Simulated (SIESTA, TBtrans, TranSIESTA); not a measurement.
# Green-function transport: 1,3-propanediamine between two Au chains (relaxed at zero bias, lead layers held), part 5 of 5

The experiment to be met: break-junction conductances of alkanediamines with 2 to 8 carbon atoms on gold decay with β = 0.91 ± 0.03 per methylene group (Single-molecule circuits with well-defined molecular conductance (2006), arXiv cond-mat/0603281). Which level of theory is enough for the transmission of 1,3-propanediamine between two Au chains (relaxed at zero bias, lead layers held)? The current runs along the third cell vector; the first and last atoms are layers of the leads.

SIESTA 5.4.2, TranSIESTA 5.4.2 and TBtrans 5.4.2; PBE, numerical atomic orbitals (DZP), PseudoDojo norm-conserving files converted to PSML; other levels are named step by step (the session's first sound run).

So far, conductance (G₀): step 5 (transmission at zero bias, case PBE, DZP) 0.0211; step 7 (LDA PseudoDojo norm-conserving, case functional LDA) 0.0241; step 9 (case basis DZ) 0.0156; step 11 (case periodic cell) 0.0164; step 13 (case basis TZP) 0.0219. Also open channels of the lead: 1.000 in steps 5, 7, 9, 11 and 13.

## 15. The junction at zero bias: shift = 0.03

This step: PBE, numerical atomic orbitals (DZP), PseudoDojo norm-conserving files converted to PSML; open system by non-equilibrium Green functions (TranSIESTA 5.4.2).

Changed here: energy shift 0.03 Ry. The energy shift sets how far the orbitals reach: a smaller one gives longer tails, which matter for tunnelling. The electrode was run again at this level first.

DEV.fdf

```
SystemLabel DEV
NumberOfAtoms 25
NumberOfSpecies 4
%block ChemicalSpeciesLabel
  1 79 Au
  2 1 H
  3 7 N
  4 6 C
%endblock ChemicalSpeciesLabel
LatticeConstant 1.0 Ang
%block LatticeVectors
  9.466413 0.000000 0.000000
  0.000000 9.000000 0.000000
  0.000000 0.000000 32.036877
%endblock LatticeVectors
AtomicCoordinatesFormat Ang
%block AtomicCoordinatesAndAtomicSpecies
  4.733207 4.500000 1.300000 1
  4.733207 4.500000 3.900000 1
  4.733207 4.500000 6.500000 1
  4.749726 4.500000 9.053708 1
  4.755377 4.500006 11.549659 1
  3.298658 3.668173 13.523510 2
  3.298552 5.332031 13.523480 2
  3.916551 4.499772 13.533591 3
  5.434880 3.602752 14.686757 2
  5.434866 5.397208 14.686786 2
  4.770430 4.500083 14.738356 4
  3.252279 3.604435 16.018434 2
  3.252268 5.395562 16.018436 2
  3.928975 4.499973 16.018422 4
  4.770430 4.500028 17.298481 4
  5.434868 5.397202 17.350073 2
  5.434876 3.602772 17.350082 2
  3.916516 4.499921 18.503227 3
  3.298552 5.331948 18.513333 2
  3.298604 3.668115 18.513347 2
  4.755371 4.500004 20.487159 1
  4.749741 4.500000 22.983158 1
  4.733207 4.500000 25.536877 1
  4.733207 4.500000 28.136877 1
  4.733207 4.500000 30.736877 1
%endblock AtomicCoordinatesAndAtomicSpecies
XC.Functional GGA
XC.Authors PBE
PAO.BasisSize DZP
PAO.EnergyShift 0.03 Ry
PAO.SplitNorm 0.15
Mesh.Cutoff 300 Ry
ElectronicTemperature 300 K
Spin non-polarized
MaxSCFIterations 200
SCF.MustConverge true
SCF.DM.Tolerance 0.002
SCF.H.Tolerance 0.03 eV
TS.SCF.DM.Tolerance 0.0001
TS.SCF.H.Tolerance 2.205e-04 Ry
SCF.Mixer.Method Pulay
SCF.Mixer.Weight 0.1
SCF.Mixer.History 10
WriteMullikenPop 1
%block kgrid.MonkhorstPack
  1 0 0 0.0
  0 1 0 0.0
  0 0 5 0.0
%endblock kgrid.MonkhorstPack
%block TS.Elecs
  Left
  Right
%endblock TS.Elecs
%block TS.Elec.Left
  HS ELEC.TSHS
  DM-init bulk
  chemical-potential Left
  semi-inf-direction -A3
  electrode-position 1
  bulk true
  Eta 0.0001 eV
  Out-of-core true
  tbt.Out-of-core false
%endblock TS.Elec.Left
%block TS.Elec.Right
  HS ELEC.TSHS
  DM-init bulk
  chemical-potential Right
  semi-inf-direction +A3
  electrode-position end -1
  bulk true
  Eta 0.0001 eV
  Out-of-core true
  tbt.Out-of-core false
%endblock TS.Elec.Right
%block TS.ChemPots
  Left
  Right
%endblock TS.ChemPots
%block TS.ChemPot.Left
  mu V/2
  contour.eq
    begin
      C-Left
      T-Left
    end
%endblock TS.ChemPot.Left
%block TS.Contour.C-Left
  part circle
  from -130.0 eV + V/2 to -10 kT + V/2
  points 40
  method g-legendre
%endblock TS.Contour.C-Left
%block TS.Contour.T-Left
  part tail
  from prev to inf
  points 10
  method g-fermi
%endblock TS.Contour.T-Left
%block TS.ChemPot.Right
  mu -V/2
  contour.eq
    begin
      C-Right
      T-Right
    end
%endblock TS.ChemPot.Right
%block TS.Contour.C-Right
  part circle
  from -130.0 eV - V/2 to -10 kT - V/2
  points 40
  method g-legendre
%endblock TS.Contour.C-Right
%block TS.Contour.T-Right
  part tail
  from prev to inf
  points 10
  method g-fermi
%endblock TS.Contour.T-Right
TS.Elecs.Neglect.Principal true
TS.Contours.Eq.Pole 2.5 eV
%block TS.Contours.nEq
  neq
%endblock TS.Contours.nEq
%block TS.Contour.nEq.neq
  part line
  from -|V|/2 - 5 kT to |V|/2 + 5 kT
  delta 0.02 eV
  method mid-rule
%endblock TS.Contour.nEq.neq
SaveElectrostaticPotential true
DM.UseSaveDM true
SolutionMethod transiesta
TS.Voltage 0 eV
TS.SCF.dQ.Converge false
TS.Contours.nEq.Eta 0.005 eV
```

Launch:

```sh
$ OMP_NUM_THREADS=1 mpirun -n 4 siesta DEV.fdf > dzp.v0.scf0.out
```

The log of the run:

```text
[...]
initatomlists: Number of atoms, orbitals, and projectors:     25   305   340
siesta: k-grid: Number of k-points = 3
ts: Voltage                                         =    0.0000 Volts
Attempting to read DM, EDM from TSDE file... Failed...
Attempting to read DM from file... Failed...
InitMesh: MESH = 100 x 96 x 360 = 3456000
[...]
iscf     Eharris(eV)        E_KS(eV)     FreeEng(eV)     dDmax    Ef(eV) dHmax(eV)
[...]
ts-scf:   11   -48924.322395   -48924.313833   -48924.313833  0.000520 -3.729327  0.008720
[...]
ts-q:   107.461    56.567     0.403    56.567     0.403 -0.165E+00
ts-scf:   14   -48924.312234   -48924.311999   -48924.311999  0.000023 -3.729327  0.000422
[...]
SCF Convergence by DM+H criterion
max |DM_out - DM_in|         :     0.0000233906
max |H_out - H_in|      (eV) :     0.0004217445
     Q(TS) - Q(dev)          :    -0.1654488348
SCF cycle converged after 14 iterations
Total charge                  [Q]  :    221.83455
Excess charge                [dQ]  : -1.65449E-01
siesta:         Total =  -41462.113887
siesta:         Fermi =      -3.729327
dhscf: Vacuum level (max, mean) =    0.094232   -0.699085 eV
Job completed
```

The job ended after 22 s (4 MPI ranks of Arm Neoverse V2, shared host; peak memory 1.1 GiB).

The open region is not held to a fixed charge; it ends 0.17 electron under neutrality, which is much: levels can be shifted. The largest force on an atom between the electrode layers and over 3 Å from them is 0.71 eV/Å.

## 16. T(E) at 0 V: shift = 0.03

This step: PBE, numerical atomic orbitals (DZP), PseudoDojo norm-conserving files converted to PSML; open system by non-equilibrium Green functions (TBtrans 5.4.2).

TBT.fdf

```
TS.Voltage 0 eV
%block TBT.k
  1 0 0 0.0
  0 1 0 0.0
  0 0 1 0.0
%endblock TBT.k
%block TBT.Contour.line
  from -2.0125 eV to 2.0125 eV
  delta 0.025 eV
  method mid-rule
%endblock TBT.Contour.line
TBT.T.Bulk true
TBT.DOS.Gf true
TBT.T.Eig 3
TBT.Elecs.Eta 0.0001 eV
TBT.DOS.A true
TBT.Current.Orb true
%include DEV.fdf
```

Launch:

```sh
$ OMP_NUM_THREADS=1 mpirun -n 4 tbtrans TBT.fdf > dzp.v0.tbt0.out
```

The log of the run:

```text
[set-up: chosen lines alone; mixer, timer, moment and ruler lines and repeats of a warning are left out throughout]
                           *  WELCOME TO TBtrans  *
reinit: Reading from file TBT.fdf
reinit: System Label: DEV
tbt: Number of transport k-points = 1
tbt: Electronic temperature (reference)             =  300.0000 K
tbt: No applied bias
tbt:           >> Electrodes <<
tbt: >> Left
tbt:   Chemical shift                               =    0.000000 eV
tbt:   Electronic temperature                       =  300.000000 K
[...]
tbt:   Electronic temperature                       =  300.000000 K
tbt:   Electrode self-energy imaginary Eta          =  0.1000E-03 eV
ts:              >> TBtrans contour <<
 Left principal cell is perfect!
 Right principal cell is perfect!
Region (19): [A]-device
  [ 4 -- 22 ]
  [ 1 -- 3 ]
  [ 4 -- 5 ]
  [ 23 -- 25 ]
  [ 21 -- 22 ]
Region (4): [TRI] device region
tbt: [memory] sum of electrode and sparse: 1.474 MB
tbt: Estimated file size of DEV.TBT.nc: 13.559 MB
[...]
Currents (ensure entire Fermi function window):
Left -> Right, V [V] / I [A]:  0.00000     V /  0.00000     A
Left -> Right, V [V] / P [W]:  0.00000     V /  0.00000     W
```

Elapsed: 1.8 s, on 4 MPI ranks; peak memory 0.24 GiB.

One spin. Transmission against energy, zero at the Fermi level:

| energy (eV) | transmission |
| --- | --- |
| -2.000 | 0.0287 |
| -1.900 | 0.0242 |
| -1.800 | 0.0154 |
| -1.700 | 0.00714 |
| -1.600 | 0.00815 |
| -1.500 | 0.213 |
| -1.400 | 0.00599 |
| -1.300 | 0.0119 |
| -1.200 | 0.0173 |
| -1.100 | 0.0253 |
| -1.000 | 0.0199 |
| -0.900 | 0.0170 |
| -0.800 | 0.0152 |
| -0.700 | 0.0141 |
| -0.600 | 0.0134 |
| -0.500 | 0.0128 |
| -0.400 | 0.0118 |
| -0.300 | 0.00881 |
| -0.200 | 0.0160 |
| -0.100 | 0.0236 |
| 0.000 | 0.0388 |
| 0.100 | 0.0160 |
| 0.200 | 0.0112 |
| 0.300 | 0.00884 |
| 0.400 | 0.00734 |
| 0.500 | 0.00627 |
| 0.600 | 0.00546 |
| 0.700 | 0.00481 |
| 0.800 | 0.00428 |
| 0.900 | 0.00382 |
| 1.000 | 0.00342 |
| 1.100 | 0.00307 |
| 1.200 | 0.00275 |
| 1.300 | 0.00246 |
| 1.400 | 0.00219 |
| 1.500 | 0.00194 |
| 1.600 | 0.00170 |
| 1.700 | 0.00147 |
| 1.800 | 0.00125 |
| 1.900 | 0.00104 |
| 2.000 | 8.4e-4 |

The conductance is 0.0306 G0, 45 % over that of the case PBE, DZP. That is a thermal mean; T at the Fermi level itself gives 0.0388 G0.

## 17. Outcome

- conductance, PBE, DZP: 0.0211 G₀
- conductance, functional LDA: 0.0241 G₀
- conductance, basis DZ: 0.0156 G₀
- conductance, periodic cell: 0.0164 G₀
- conductance, basis TZP: 0.0219 G₀
- conductance, energy shift 0.03 Ry: 0.0306 G₀
- largest force component left on a free atom in the relaxation shown, at its settings: 0.0459 eV/Å

The conductance is 0.0211 G0 by PBE, DZP and spans 0.0156 (basis DZ) to 0.0241 G0 (functional LDA) over the 5 levels of the ladder counted here; side tests aren't counted. So the choice matters moderately. In the case PBE, DZP the junction passes 1.2 % of what the lead's channels allow (their thermal mean is 1.78), which is tunnelling. Among rungs that give a conductance the cost spans 1.5 to 2.6 core-minutes on shared hosts, where costs within about 30 % count as alike and the number of cycles enters too; among the ladder's rungs the cheapest within 10 % of the conductance by PBE, DZP is PBE, DZP or basis TZP, a match at the Fermi level that need not hold over the whole curve. The open region's charge is off by over 0.1 electron in 5 of the runs shown, so levels there can be shifted. Semilocal functionals misplace molecular levels, as a rule towards the Fermi level. A band edge of the lead lies within 0.04 eV of the Fermi level in the cases PBE, DZP, functional LDA, basis DZ, periodic cell and basis TZP, so small shifts move those values. The leads are evenly spaced chains of single atoms, an idealisation: real ones can dimerise or buckle, and some carry moments. Spin-orbit coupling is left out. Of the session's 20 records, 5 are not shown: repeated electrode runs and relaxations, cycles of the same form as earlier ones, some side tests of settings, or summaries that rest on unsound runs.

[Logs are printed without paths, hosts, clocks, repeated set-up lines and the standing remarks that a program may print on its own settings, such as how far it seeks lower states.]

[Hosts, paths, dates, database ids (printed as entryN), source tags and the programs' standing remarks are cut or masked in the printed files.]

[The hand estimate by Mott's formula is printed only where it lies within 25 % of the full integral.]
